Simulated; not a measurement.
# Nb_Ga (0) in a 54-atom cell of GaN (F-43m), part 2 of 2

Wanted: the geometry of Nb_Ga at charge 0 in GaN (F-43m), and the states that it brings. We take a cell of 54 host atoms with 1 Ga taken out and 1 Nb put in.

Plane-wave PAW DFT, r2SCAN; relaxation and single points of a defect supercell.

So far: Starting point; Geometry, r2SCAN.

**3. Levels and charges at this geometry**

Level of this step: plane-wave PAW DFT, r2SCAN; single point of a neutral defect supercell on the structure relaxed with r2SCAN; PAW set soft_1.

This run also reports how far each state near the gap is spread.

q0.point/input.yaml reads:

```yaml
crystal:
  checkpoint: "../q0.relax.run"
  host: checkpoint
basis:
  ecutwfc: 500
  xc_grid: 2
hamiltonian:
  xc: r2scan
  pseudopotentials: { kind: paw, paw: { folder: soft_1 } }
kpoints:
  mp_grid: { grid: [2, 2, 2], shift: [0.5, 0.5, 0.5] }
scf:
  occupations: { method: fixed }
  max_iter: 80
output:
  forces: true
  eigenvalues: true
  charged_corrections:
    epsilon: 6.0
    static_epsilon: 10.56
    defect_position: [0.333333, 0.666667, 0.666667]
  eigenstates: { localisation: true }
  populations: true
  band_densities: [{ bands: [v1, v1] }, { bands: [c1, c1] }]
  write_density: true
  write_potential: true
  volumetric_format: npy
  elf: true
checkpoint:
  read: "../q0.relax.run"
  write: "../q0.point.run"
  compress: false
  write_wavefunctions: false
  write_every: 100000
```

On the command line:

```
dft run input.yaml --threads 4 --pin off --max-ram 15073MiB --backend cpu --events-out ev --progress --plain --runs-dir out
```

Numbers of over 12 decimals in the logs are rounded to 6 here.

What it wrote:

```text
[...]
crystal.checkpoint: the structure is that of <dir>, a `relax` run, at its step 10: its result, under r2scan at a charge of 0 e; 54 atoms read, 0 with a starting moment; crystal.structure_sha256 for this input is
[...]
Crystal: 54 atoms, lattice volume = 614.353 Å³
Basis set: ecut = 500 eV, 15593 PW (Γ), exchange–correlation on 144×144×144 points (8 copies of the dense FFT grid, shifted against one another)
Bands: 297, of which v1, the nominal top of the filled ones, is band 243 counted from 1 (242 counted from 0)
Symmetry: 1 space group operations
[...]
k-points: 4 of 8 (time reversal used)
[...]
SCF iter   1: F=—  HF=-113532.789216 eV  |F-HF|=—  |Δ(HF+E_count)|=         —  Δρ=1.20e-6  dr2=1.02e-8  dr2_τ=1.26e-9  ethr=6.63e-12  ⟨swp⟩=3.0  Hψ=2931  notcnv=0
[...]
SCF iter   2: F=-113532.789216 eV  HF=-113532.789216 eV  |F-HF|=1.59e-9  |Δ(HF+E_count)|=   2.46e-9  Δρ=8.22e-7  dr2=4.54e-9  dr2_τ=1.45e-10  ethr=2.10e-12  ⟨swp⟩=6.0  Hψ=5349  notcnv=0
SCF 1 converged in 2 iterations: F = -113532.789216 eV  dr2 = 4.54e-9
[...]
SCF converged after 2 iterations
Free energy (F): -113532.789216 eV
[...]
Internal energy: -113532.789216 eV  (E = F + TS)
E sigma→0 (E₀):  -113532.789216 eV
Fermi energy:    13.013004 eV
[...]
--- Forces (eV/Å), atoms counted from 1 ---
  atom   1  Ga     0.00032859    -0.00136596     0.00069638
  atom   2  N     -0.00042524    -0.00154689    -0.00188440
  [... 15 atoms left out ...]
  atom  18  N      0.00779060    -0.00155356    -0.00328060
  [... 6 atoms left out ...]
  atom  25  Ga    -0.00016756     0.00443368     0.00186372
  [... 3 atoms left out ...]
  atom  29  Ga    -0.00172536     0.00462982    -0.00197409
  atom  30  N      0.00227424     0.00748788     0.00116592
  [... 2 atoms left out ...]
  atom  33  Ga    -0.00887773    -0.00513738     0.00141200
  atom  34  N     -0.00323968    -0.00254657     0.00928238
  atom  35  Nb     0.00618885     0.01439637     0.00406267
  atom  36  N     -0.00620140    -0.00062256    -0.00622500
  [... 10 atoms left out ...]
  atom  47  Ga    -0.00091298     0.00728194    -0.00184677
  [... 3 atoms left out ...]
  atom  51  Ga    -0.00915399     0.00252709     0.01084372
  [... 3 atoms left out ...]
  max |Σ_I F_I| component: 4.72e-3 eV/Å
--- Band table (eV) ---
[...]
[... further k-points left out ...]
--- Löwdin populations: 54 sites ---
  site symbol       q [e]
     0     Ga     12.1705
     1      N      5.8072
  [... 15 atoms left out ...]
    17      N      5.7436
  [... 6 atoms left out ...]
    24     Ga     12.1921
  [... 3 atoms left out ...]
    28     Ga     12.1883
    29      N      5.7437
  [... 2 atoms left out ...]
    32     Ga     12.1882
    33      N      5.7436
    34     Nb     11.9546
    35      N      5.7354
  [... 10 atoms left out ...]
    46     Ga     12.1921
  [... 3 atoms left out ...]
    50     Ga     12.1921
  [... 3 atoms left out ...]
  spilling = 0.001740 (of n_electrons = 486.000000)
--- Band densities, each state counted as filled ---
  window                                       electrons  max residual (eV)  cut levels
  bands: [v1, v1]                               2.000000             3.2e-9           0
  bands: [c1, c1]                               2.000000             2.1e-5           1
```

Elapsed: 50 s, on 4 threads of Arm Neoverse V2, shared host; peak memory 4.3 GiB.

States next to the filling edge at the first k-point, on the run's own zero (eigenstates.tsv). The participation number counts the atoms that a state is spread over, of 54; bands count from 0.

| spin | band | energy (eV) | occupation | participation | largest share on | share |
| --- | --- | --- | --- | --- | --- | --- |
| both | 237 | 8.898 | 2.00 | 33.5 | N38 | 0.06 |
| both | 238 | 9.095 | 2.00 | 35.1 | N24 | 0.05 |
| both | 239 | 9.095 | 2.00 | 35.1 | N32 | 0.05 |
| both | 240 | 9.541 | 2.00 | 30.9 | N40 | 0.05 |
| both | 241 | 9.542 | 2.00 | 30.8 | N44 | 0.05 |
| both | 242 | 12.499 | 2.00 | 53.0 | Nb35 | 0.02 |
| both | 243 | 12.974 | 0.00 | 2.9 | Nb35 | 0.57 |
| both | 244 | 12.975 | 0.00 | 2.9 | Nb35 | 0.57 |
| both | 245 | 13.735 | 0.00 | 14.5 | Nb35 | 0.22 |
| both | 246 | 13.989 | 0.00 | 11.3 | Nb35 | 0.26 |
| both | 247 | 13.990 | 0.00 | 11.3 | Nb35 | 0.26 |

Löwdin populations of the atoms near the centre, and their excess over far atoms of the same element, which can also hold differences between inequivalent host sites (the log counts sites from 0):

| atom | distance from the centre (Å) | electrons | excess |
| --- | --- | --- | --- |
| Nb35 | 0.09 | 11.955 | - |
| N30 | 2.00 | 5.744 | -0.063 |
| N34 | 2.00 | 5.744 | -0.063 |
| N18 | 2.00 | 5.744 | -0.063 |
| N36 | 2.07 | 5.735 | -0.072 |
| Ga47 | 3.20 | 12.192 | 0.023 |
| Ga29 | 3.20 | 12.188 | 0.019 |
| Ga25 | 3.20 | 12.192 | 0.023 |

Smooth density of the highest filled band in the ac plane at fractional y = 0.667, through the centre, with atoms of Ga and Nb within 0.45 Å of it.

Values in Å⁻³, 13 rows by 16 columns, each cell a mean:
```
0.00 0.00 0.00 0.00 0.00 0.00 0.00 0.00 0.00 0.00 0.00 0.00 0.00 0.00 0.00 0.01
0.01 0.00 0.00 0.01 0.01 0.00 0.00 0.00 0.00 0.00 0.00 0.00 0.00 0.00 0.00 0.01
0.01 0.01 0.00 0.03 0.04 0.01 0.01 0.00 0.00 0.00 0.00 0.00 0.00 0.00 0.00 0.01
0.00 0.00 0.00 0.03 0.14 0.13 0.07 0.01 0.00 0.01 0.00 0.00 0.00 0.00 0.00 0.00
0.00 0.00 0.00 0.01 0.05 0.14 0.14 0.02 0.00 0.00 0.00 0.00 0.00 0.00 0.00 0.00
0.00 0.00 0.00 0.00 0.01 0.03 0.08 0.05 0.01 0.00 0.00 0.00 0.00 0.00 0.00 0.00
0.00 0.00 0.00 0.00 0.00 0.00 0.01 0.01 0.00 0.00 0.00 0.00 0.00 0.00 0.00 0.00
0.00 0.00 0.00 0.00 0.00 0.00 0.00 0.01 0.01 0.00 0.00 0.00 0.00 0.00 0.00 0.00
0.00 0.00 0.00 0.00 0.00 0.00 0.00 0.01 0.01 0.01 0.00 0.00 0.00 0.00 0.00 0.00
0.00 0.00 0.00 0.00 0.00 0.00 0.00 0.00 0.01 0.01 0.00 0.00 0.00 0.00 0.00 0.00
0.00 0.00 0.00 0.00 0.00 0.00 0.00 0.00 0.00 0.00 0.00 0.00 0.00 0.00 0.00 0.00
0.00 0.00 0.00 0.00 0.00 0.00 0.00 0.00 0.00 0.00 0.00 0.00 0.00 0.00 0.00 0.00
0.00 0.00 0.00 0.00 0.00 0.00 0.00 0.00 0.00 0.00 0.00 0.00 0.00 0.00 0.00 0.00
```
Columns run along a (9.5 Å), rows up along c (9.5 Å). Atoms in or near the plane, at fractional coordinates: Ga at (0.00, 0.00), Ga at (0.00, 0.33), Ga at (0.00, 0.67), Ga at (0.33, 0.01), Ga at (0.33, 0.33), Nb at (0.34, 0.67), Ga at (0.67, 0.00), Ga at (0.67, 0.33), Ga at (0.67, 0.67).

Smooth density of the lowest empty band in the ac plane at fractional y = 0.667, through the centre, with atoms of Ga and Nb within 0.45 Å of it.

Values in Å⁻³, 13 rows by 16 columns, each cell a mean:
```
0.00 0.00 0.00 0.00 0.00 0.00 0.01 0.00 0.00 0.00 0.00 0.00 0.00 0.00 0.00 0.00
0.01 0.01 0.00 0.01 0.00 0.00 0.01 0.01 0.00 0.00 0.00 0.00 0.00 0.00 0.00 0.01
0.01 0.01 0.00 0.04 0.06 0.02 0.01 0.00 0.01 0.01 0.00 0.00 0.00 0.00 0.00 0.01
0.01 0.01 0.00 0.05 0.20 0.19 0.11 0.01 0.00 0.01 0.00 0.00 0.00 0.00 0.00 0.00
0.00 0.00 0.00 0.01 0.08 0.22 0.19 0.04 0.00 0.00 0.00 0.00 0.00 0.00 0.00 0.00
0.00 0.00 0.00 0.00 0.01 0.05 0.12 0.06 0.01 0.00 0.00 0.00 0.00 0.00 0.00 0.00
0.00 0.00 0.00 0.00 0.00 0.00 0.01 0.01 0.00 0.00 0.00 0.00 0.00 0.00 0.00 0.00
0.00 0.00 0.00 0.00 0.00 0.00 0.01 0.01 0.01 0.00 0.00 0.00 0.00 0.00 0.00 0.00
0.00 0.00 0.00 0.00 0.00 0.00 0.01 0.01 0.01 0.01 0.00 0.00 0.00 0.00 0.00 0.00
0.00 0.00 0.00 0.00 0.00 0.00 0.00 0.00 0.00 0.00 0.00 0.00 0.00 0.00 0.00 0.00
0.00 0.00 0.00 0.00 0.00 0.00 0.00 0.00 0.00 0.00 0.00 0.00 0.00 0.00 0.00 0.00
0.00 0.00 0.00 0.00 0.00 0.00 0.00 0.00 0.00 0.00 0.00 0.00 0.00 0.00 0.00 0.00
0.00 0.00 0.00 0.00 0.00 0.00 0.00 0.00 0.00 0.00 0.00 0.00 0.00 0.00 0.00 0.00
```
Columns run along a (9.5 Å), rows up along c (9.5 Å). Atoms in or near the plane, at fractional coordinates: Ga at (0.00, 0.00), Ga at (0.00, 0.33), Ga at (0.00, 0.67), Ga at (0.33, 0.01), Ga at (0.33, 0.33), Nb at (0.34, 0.67), Ga at (0.67, 0.00), Ga at (0.67, 0.33), Ga at (0.67, 0.67).

ELF in the ac plane at fractional y = 0.667, through the centre, with atoms of Ga and Nb within 0.45 Å of it. It is the smooth field of the valence electrons, not physical close to the nuclei.

Ten even steps from '0' (0.02) to '9' (0.79), each cell a mean:
```
001233221001223220001233220
112211112112210112112210112
444320012344420012344320013
789852001689863113689862113
699983121279996212699995212
379994478548997322379997322
136995488864797310026997310
002574386276255310002575310
001232159679412221001233220
112210014777400112112211112
344320001233210012344320012
789862113677642113789862113
699995212699985212699995212
379997322379997322379997322
136997310136997310136997310
102576310002576310002576310
001233220001233220001233220
112210112112211112112210112
344320012344320012344320012
789862113689862113689862113
699995222699995212699995212
379997322369997322379997322
136997310026997310126997310
002576310002576310102575310
```
Columns run along a (9.5 Å), rows up along c (9.5 Å). Atoms in or near the plane, at fractional coordinates: Ga at (0.00, 0.00), Ga at (0.00, 0.33), Ga at (0.00, 0.67), Ga at (0.33, 0.01), Ga at (0.33, 0.33), Nb at (0.34, 0.67), Ga at (0.67, 0.00), Ga at (0.67, 0.33), Ga at (0.67, 0.67).

From the caveats of place-levels on the r2SCAN run of this state at a 2×2×2 shifted mesh, each cut to its opening words:

- charge 0: filled levels lie above empty ones at the fixed electron count

**4. Summary of results**

| Property | Result |
| --- | --- |
| charge | 0 |
| total moment | none, the run has no spin polarisation |
| energy over the lowest state of this charge, uncorrected | 0.57 eV |
| energy gained in the first finished relaxation of this state as set up | 1.70 eV, from the randomly displaced start |
| largest displacement from the ideal sites | 0.12 Å |
| neighbours of Nb35 | N 1.97, N 2.03, N 2.03, N 2.03, Ga 3.16, Ga 3.16, Ga 3.16, Ga 3.21, Ga 3.21, Ga 3.21, Ga 3.21, Ga 3.21, Ga 3.21 Å |
| move of Nb35 off its site | 0.09 Å |
| states at the filling edge | highest filled above lowest empty |

In words: At charge 0 the cell relaxes by 1.70 eV from its start (a figure that depends in part on that start) in its first finished relaxation; after the last one (r2SCAN) atoms stand up to 0.12 Å from the ideal sites. place-levels (r2SCAN) holds charge 0 at 2 μB (lowest) and 0 μB (0.57 eV over the lowest), and puts (+1/0) at 2.17 eV (with band filling) and (0/−1) at 2.17 eV (with band filling) above the valence top, with a gap of 2.17 eV. Another run of this charge, with another spin or start, lies 0.57 eV lower under r2SCAN at a 2×2×2 shifted mesh, so this is not the ground state. The energy fell by 1.698 eV from the randomly displaced start; against the sites as typed, N36 ends farthest off, by 0.12 Å, once the mean shift is taken out. Under r2SCAN at a 2×2×2 shifted mesh, the highest filled level lies above the lowest empty one, over k-points or spin channels, which fixed occupations don't describe. What this leaves open: r2SCAN makes the gap too small and tends to spread out bound carriers.

[Logs are printed without paths, hosts, clocks, repeated set-up lines and the standing remarks that a program may print on its own settings, such as how far it seeks lower states.]

[Hosts, paths, dates, database ids (printed as entryN), source tags and the programs' standing remarks are cut or masked in the printed files.]

[A defect's name tells the site on which it was built; relaxed atoms can leave that site.]

[For some hosts the program warned that the k-mesh of the response run may be too coarse for force constants and the static dielectric constant; such warnings are not shown here.]
